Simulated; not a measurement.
```cif
data_batio3
_symmetry_space_group_name_H-M 'Pm-3m'
_symmetry_Int_Tables_number 221
_cell_length_a 3.9699
_cell_length_b 3.9699
_cell_length_c 3.9699
_cell_angle_alpha 90.000
_cell_angle_beta 90.000
_cell_angle_gamma 90.000
_cell_volume 62.57
loop_
_atom_site_label
_atom_site_type_symbol
_atom_site_symmetry_multiplicity
_atom_site_Wyckoff_symbol
_atom_site_fract_x
_atom_site_fract_y
_atom_site_fract_z
_atom_site_occupancy
Ba1 Ba 1 b 0.50000 0.50000 0.50000 1
Ti1 Ti 1 a 0.00000 0.00000 0.00000 1
O1 O 3 d 0.50000 0.00000 0.00000 1
_calc_subject 'Lattice dynamics of BaTiO3 (Pm-3m)'
_calc_method 'DFT PBEsol, scalar-relativistic, plane waves, PAW'
_calc_program 'unnamed code'
_calc_settings_of_one_run 'cutoff 420 eV, 8×8×8 k-mesh, fixed occupations'
_calc_cost '1 run, 4.2 min in all on 4 threads of Arm Neoverse N1, shared host (the runs of this entry)'
_calc_notes 'Spin-orbit coupling is left out, which can matter for the heavy elements here. With the macroscopic field of the longitudinal modes the top of the zone-centre spectrum lies at 659 cm⁻¹, against 467 cm⁻¹ without it. These are harmonic frequencies at zero temperature: anharmonic shifts, linewidths and thermal expansion are left out.'
_calc_space_group_within_0p01_a 'Pm-3m'
_calc_volume_per_atom '12.5 Å³'
_calc_gap_on_the_k_mesh '1.82 eV'
_calc_highest_optical_mode_at_the_zone_centre_no_lo_to_term '467 cm⁻¹'
_calc_top_of_the_zone_centre_spectrum_with_the_field '659 cm⁻¹'
_calc_lowest_optical_zone_centre_mode '-188 cm⁻¹'
_calc_mean_high_frequency_dielectric_constant '6.73'
_calc_largest_born_charge_third_of_the_trace '7.34 e'
_calc_imaginary_modes_at_gamma_the_only_wavevector_solved 'yes'
```

[Logs are printed without paths, hosts, clocks, repeated set-up lines and the standing remarks that a program may print on its own settings, such as how far it seeks lower states.]

[Hosts, paths, dates, database ids (printed as entryN), source tags and the programs' standing remarks are cut or masked in the printed files.]
